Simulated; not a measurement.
# O_i (6-fold void) in HfO2 (P2_1/c), charge 0

Aim: the structure, spin and electronic states of O_i (6-fold void) in HfO2 (P2_1/c) with charge 0. The model is a cell of 96 host atoms with 1 O put in.

Calculated with an electronic-structure code; plane-wave PAW DFT, r2SCAN; relaxation and single points of a defect supercell.

**1. The starting structure**

The cell holds 97 atoms: 32 Hf and 65 O. Its edges and angles: a = 10.229 Å, b = 10.363 Å, c = 10.593 Å, α = 90.0°, β = 99.5°, γ = 90.0°. It derives from HfO2 (space group P2_1/c). Nearest the centre at fractional (0.460, 0.238, 0.001): O97 at 0.00 Å, O57 at 1.99 Å, Hf3 at 1.99 Å, O10 at 2.02 Å, O72 at 2.02 Å, O23 at 2.09 Å, O7 at 2.22 Å, Hf61 at 2.59 Å.

The host's dielectric constants go in as inputs: principal values (4.68, 5.06, 5.10) for the electrons alone, principal values (15.30, 19.46, 21.76) with the ions, computed on the host (DFPT, PBEsol, on the r2SCAN cell), and a cell off the functional's own equilibrium shifts the ionic part.

The cell's shortest repeat is 10.2 Å.

**2. Geometry, r2SCAN**

Each atom starts 0.05 Å or so off its site in a random direction. Forces are taken at one point at (¼, ¼, ¼).

q0.relax/input.yaml reads:

```yaml
crystal:
  lattice:
    - [5.11472524, 0.0, 0.00439096]
    - [0.0, 5.18131434, 0.0]
    - [-0.8752188, 0.0, 5.22383757]
  atoms:
    - { symbol: Hf, position: [0.27617734, 0.45817284, 0.70826142] }
    - { symbol: Hf, position: [0.72382266, 0.95817284, 0.79173858] }
    - { symbol: Hf, position: [0.72382266, 0.54182716, 0.29173858] }
    - { symbol: Hf, position: [0.27617734, 0.04182716, 0.20826142] }
    - { symbol: O, position: [0.44799697, 0.74237157, 0.97842192] }
    - { symbol: O, position: [0.55200303, 0.24237157, 0.52157808] }
    - { symbol: O, position: [0.55200303, 0.25762843, 0.02157808] }
    - { symbol: O, position: [0.44799697, 0.75762843, 0.47842192] }
    - { symbol: O, position: [0.06994267, 0.33347536, 0.34426322] }
    - { symbol: O, position: [0.93005733, 0.83347536, 0.15573678] }
    - { symbol: O, position: [0.93005733, 0.66652464, 0.65573678] }
    - { symbol: O, position: [0.06994267, 0.16652464, 0.84426322] }
  supercell: [2, 2, 2]
  defects:
    - { interstitial: { symbol: O, position: [0.460359, 0.238119, 0.001468] } }
basis:
  ecutwfc: 500
  xc_grid: 2
hamiltonian:
  xc: r2scan
  pseudopotentials: { kind: paw, paw: { folder: soft_1 } }
kpoints:
  mp_grid: { grid: [1, 1, 1], shift: [0.25, 0.25, 0.25] }
scf:
  occupations: { method: fixed }
  max_iter: 60
output:
  forces: true
  charged_corrections:
    epsilon: [[5.04, 0.0, 0.14], [0.0, 5.06, 0.0], [0.14, 0.0, 4.74]]
    static_epsilon: [[21.35, 0.0, 1.58], [0.0, 19.46, 0.0], [1.58, 0.0, 15.71]]
relax:
  f_tol: 0.02
  max_steps: 80
  random_displacement: { amplitude: 0.05, seed: 2867 }
checkpoint:
  write: "../q0.relax.run"
  compress: false
  write_wavefunctions: true
  write_every: 100000
```

Started as:

```
dft run input.yaml --threads 32 --pin off --max-ram 56524MiB --backend cuda --events-out ev --progress --plain --runs-dir out --max-vram 78GiB
```

The log of the run:

```text
Engine: dft, aarch64-unknown-linux-gnu
[...]
Pseudopotential: Hf, paw, valence charge 26, recommended cutoff 500 eV (meta_gga), soft_1/Hf.paw
Pseudopotential: O, paw, valence charge 6, recommended cutoff 500 eV (meta_gga), soft_1/O.paw
Functional definition: r2SCAN
[...]
Crystal: 97 atoms, lattice volume = 1107.655 Å³
Basis set: ecut = 500 eV, 28081 PW (Γ), exchange–correlation on 150×160×160 points (8 copies of the dense FFT grid, shifted against one another)
Bands: 734, of which v1, the nominal top of the filled ones, is band 611 counted from 1 (610 counted from 0)
[...]
k-points: 1
[...]
Functional: x = r2scan, c = r2scan; τ floored in thin density (d = 2e-4 eV/Å³)
[...]
SCF iter  15: F=-540627.116059 eV  HF=-540627.116060 eV  |F-HF|=3.77e-7  |Δ(HF+E_count)|=   1.67e-6  Δρ=1.76e-5  dr2=1.57e-6  dr2_τ=8.80e-8  ethr=8.18e-10  ⟨swp⟩=4.0  Hψ=2161  notcnv=0
SCF 1 converged in 15 iterations: F = -540627.116059 eV  dr2 = 1.57e-6
[...]
relax step   1: F+E_penalty+E_count = -540627.11605937 eV  Δ(F+E_penalty+E_count) = +0.000e0 eV  max|allowed force component| = 3.708e0 eV/Å  Δτ_max = 0.0000 Å  (15 SCF iters, dr2 threshold 1.00e-5 eV [...]
[...]
SCF 3 converged in 9 iterations: F = -540631.588967 eV  dr2 = 7.59e-5
[...]
relax step   4: F+E_penalty+E_count = -540632.25084945 eV  Δ(F+E_penalty+E_count) = -6.619e-1 eV  max|allowed force component| = 8.614e-1 eV/Å  Δτ_max = 0.2000 Å  (8 SCF iters, dr2 threshold 9.40e-5 e [...]
[...]
SCF 9 converged in 6 iterations: F = -540632.592047 eV  dr2 = 3.10e-5
[...]
SCF 13 converged in 10 iterations: F = -540632.977151 eV  dr2 = 3.15e-8
[...]
SCF 23 converged in 5 iterations: F = -540633.365069 eV  dr2 = 7.85e-8
[...]
```

Elapsed: 31 s, on 1 × NVIDIA GB200 with 32 threads of Arm Neoverse V2, shared host; peak memory 2.6 GiB; 88 s of CPU time.

Step by step (22 of 23):

```csv
step,energy less that of the first step (eV),largest force component (eV/Å)
1,0.0000,3.7075
2,-3.5142,1.2648
3,-4.4729,0.8986
4,-5.1348,0.8614
5,-5.2353,0.7753
6,-5.3836,0.1715
7,-5.4012,0.2493
8,-5.4222,0.4511
9,-5.4760,0.9760
10,-5.5763,1.2597
11,-5.7038,0.9710
13,-5.8611,0.3878
14,-5.8978,0.1725
15,-5.9054,0.1943
16,-5.9408,0.2819
17,-6.0052,0.7275
18,-6.0781,0.7774
19,-6.1563,0.6654
20,-6.2423,0.1020
21,-6.2482,0.0544
22,-6.2489,0.0217
23,-6.2490,0.0088
```

Relaxation step 12 was tried and not accepted.

The atoms that moved most (Å, from the sites as typed, ahead of the random displacement, the mean shift of all atoms taken out):

```csv
atom,dx,dy,dz,length
O97,0.200,1.322,0.438,1.407
O10,-0.343,0.476,0.522,0.785
O81,0.101,0.132,-0.050,0.174
O11,-0.044,-0.123,0.075,0.151
O23,0.047,0.045,-0.127,0.143
O57,-0.043,-0.105,0.079,0.138
Hf3,-0.036,-0.079,0.063,0.107
O84,0.023,-0.041,-0.053,0.071
```

The largest force component ends at 0.0088 eV/Å, within the tolerance of 0.02 eV/Å. The energy fell by 6.25 eV, counted from the randomly displaced start.

Neighbours of O97 at the end:

```csv
atom,distance (Å)
O10,1.478
Hf3,2.156
Hf14,2.221
Hf76,2.262
O23,2.405
O57,2.603
O17,2.622
O96,2.632
O65,2.638
```

Among the atoms that came to bonding distance: O10–O97 1.48 Å (from 2.02).

**3. Single point on the relaxed structure**

Defect states can disperse in a cell of this size, so the energy is taken again at a 2×2×2 shifted mesh, on the relaxed structure. This run also reports how far each state near the gap is spread.

The sampling is now a 2×2×2 shifted mesh.

q0.point/input.yaml reads:

```yaml
crystal:
  checkpoint: "../q0.relax.run"
  host: checkpoint
basis:
  ecutwfc: 500
  xc_grid: 2
hamiltonian:
  xc: r2scan
  pseudopotentials: { kind: paw, paw: { folder: soft_1 } }
kpoints:
  mp_grid: { grid: [2, 2, 2], shift: [0.5, 0.5, 0.5] }
scf:
  occupations: { method: fermi_dirac, width: 0.01 }
  max_iter: 60
output:
  forces: true
  eigenvalues: true
  charged_corrections:
    epsilon: [[5.04, 0.0, 0.14], [0.0, 5.06, 0.0], [0.14, 0.0, 4.74]]
    static_epsilon: [[21.35, 0.0, 1.58], [0.0, 19.46, 0.0], [1.58, 0.0, 15.71]]
    defect_position: [0.460359, 0.238119, 0.001468]
  eigenstates: { localisation: true }
  populations: true
  band_densities: [{ bands: [v1, v1] }, { bands: [c1, c1] }]
  write_density: true
  write_potential: true
  volumetric_format: npy
checkpoint:
  read: "../q0.relax.run"
  write: "../q0.point.run"
  compress: false
  write_wavefunctions: false
  write_every: 100000
```

The log of the run:

```text
crystal.checkpoint: the structure is that of <dir>, a `relax` run, at its step 23: its result, under r2scan at a charge of 0 e; 97 atoms read, 0 with a starting moment; crystal.structure_sha256 for th [...]
[...]
Crystal: 97 atoms, lattice volume = 1107.655 Å³
Basis set: ecut = 500 eV, 28081 PW (Γ), exchange–correlation on 150×160×160 points (8 copies of the dense FFT grid, shifted against one another)
Bands: 734, of which v1, the nominal top of the filled ones, is band 611 counted from 1 (610 counted from 0)
[...]
k-points: 4 of 8 (time reversal used)
[...]
SCF iter   3: F=—  HF=-540633.357582 eV  |F-HF|=—  |Δ(HF+E_count)|=   1.07e-7  Δρ=5.94e-6  dr2=3.14e-7  dr2_τ=4.40e-8  ethr=1.73e-10  ⟨swp⟩=2.0  Hψ=4868  notcnv=0
SCF iter   4: F=-540633.357582 eV  HF=-540633.357582 eV  |F-HF|=6.29e-9  |Δ(HF+E_count)|=   1.40e-9  Δρ=1.88e-6  dr2=2.76e-8  dr2_τ=2.86e-9  ethr=8.18e-12  ⟨swp⟩=11.5  Hψ=31262  notcnv=0
SCF 1 converged in 4 iterations: F = -540633.357582 eV  dr2 = 2.76e-8
[...]
SCF converged after 4 iterations
Free energy (F): -540633.357582 eV
[...]
Fermi energy:    15.045338 eV
[...]
--- Löwdin populations: 97 sites ---
[...]
spilling = 0.002704 (of n_electrons = 1222.000000)
--- Band densities, each state counted as filled ---
[...]
```

It took 7.2 s on 1 × NVIDIA GB200 with 32 threads; peak memory 4 GiB; 71 s of CPU time.

Under r2SCAN at a 2×2×2 shifted mesh the largest force component on this structure is 0.01 eV/Å.

States next to the filling edge at the first k-point, on the run's own zero (eigenstates.tsv). The participation number counts the atoms that a state is spread over, of 97; bands count from 0.

```csv
spin,band,energy (eV),occupation,participation,largest share on,share
both,605,12.280,2.00,53.0,O23,0.04
both,606,12.331,2.00,38.6,O58,0.05
both,607,12.383,2.00,20.6,O81,0.17
both,608,12.526,2.00,21.0,O23,0.07
both,609,12.581,2.00,22.3,O58,0.06
both,610,12.759,2.00,8.6,O10,0.22
both,611,17.335,0.00,6.4,O10,0.27
both,612,17.474,0.00,65.1,Hf16,0.03
both,613,17.555,0.00,65.3,Hf86,0.03
both,614,17.685,0.00,62.7,Hf1,0.04
both,615,17.807,0.00,53.2,Hf39,0.05
```

Under r2SCAN at the first k-point of a 2×2×2 shifted mesh, the highest filled state is spread over 9 of 97 atoms, and the lowest empty one, 4.58 eV above it, is spread over 6 of 97 atoms.

**4. What came out**

```json
{
  "charge": "0",
  "total moment": "none, the run has no spin polarisation",
  "energy gained in the first finished relaxation of this state as set up": "6.25 eV, from the start as set up",
  "largest displacement from the places given at the start": "1.41 Å",
  "neighbours of O97": "O 1.48, Hf 2.16, Hf 2.22, Hf 2.26, O 2.41, O 2.60, O 2.62, O 2.63, O 2.64 Å",
  "highest filled state at the first k-point": "spread over 9 of 97 atoms",
  "lowest empty state at the first k-point": "4.58 eV above it, spread over 6 of 97 atoms"
}
```

What this shows: At charge 0 the cell relaxes by 6.25 eV from its start (a figure that depends in part on that start) in its first finished relaxation; after the last one (r2SCAN) atoms stand up to 1.41 Å from the places given at the start; at the first k-point the highest filled state is spread over 9 of 97 atoms and the lowest empty one lies 4.58 eV above it. place-levels (r2SCAN) holds charge 0 at 0 μB (lowest) and 2 μB (0.90 eV over the lowest), and puts (+1/0) at 0.36 eV and (0/−1) at 1.93 eV (no change of the lowest state) above the valence top, with a gap of 4.60 eV. The energy fell by 6.249 eV from the randomly displaced start; against the sites as typed, O97 ends farthest off, by 1.41 Å, once the mean shift is taken out. O97 ends 1.40 Å from where it was put, so the defect's name tells the start alone. Keep in mind: r2SCAN makes the gap too small and tends to spread out bound carriers; spin–orbit coupling, which can matter with heavy atoms, is left out.

[Logs are printed without paths, hosts, clocks, repeated set-up lines and the standing remarks that a program may print on its own settings, such as how far it seeks lower states.]

[Hosts, paths, dates, database ids (printed as entryN), source tags and the programs' standing remarks are cut or masked in the printed files.]

[A defect's name tells the site on which it was built; relaxed atoms can leave that site.]

[For some hosts the program warned that the k-mesh of the response run may be too coarse for force constants and the static dielectric constant; such warnings are not shown here.]
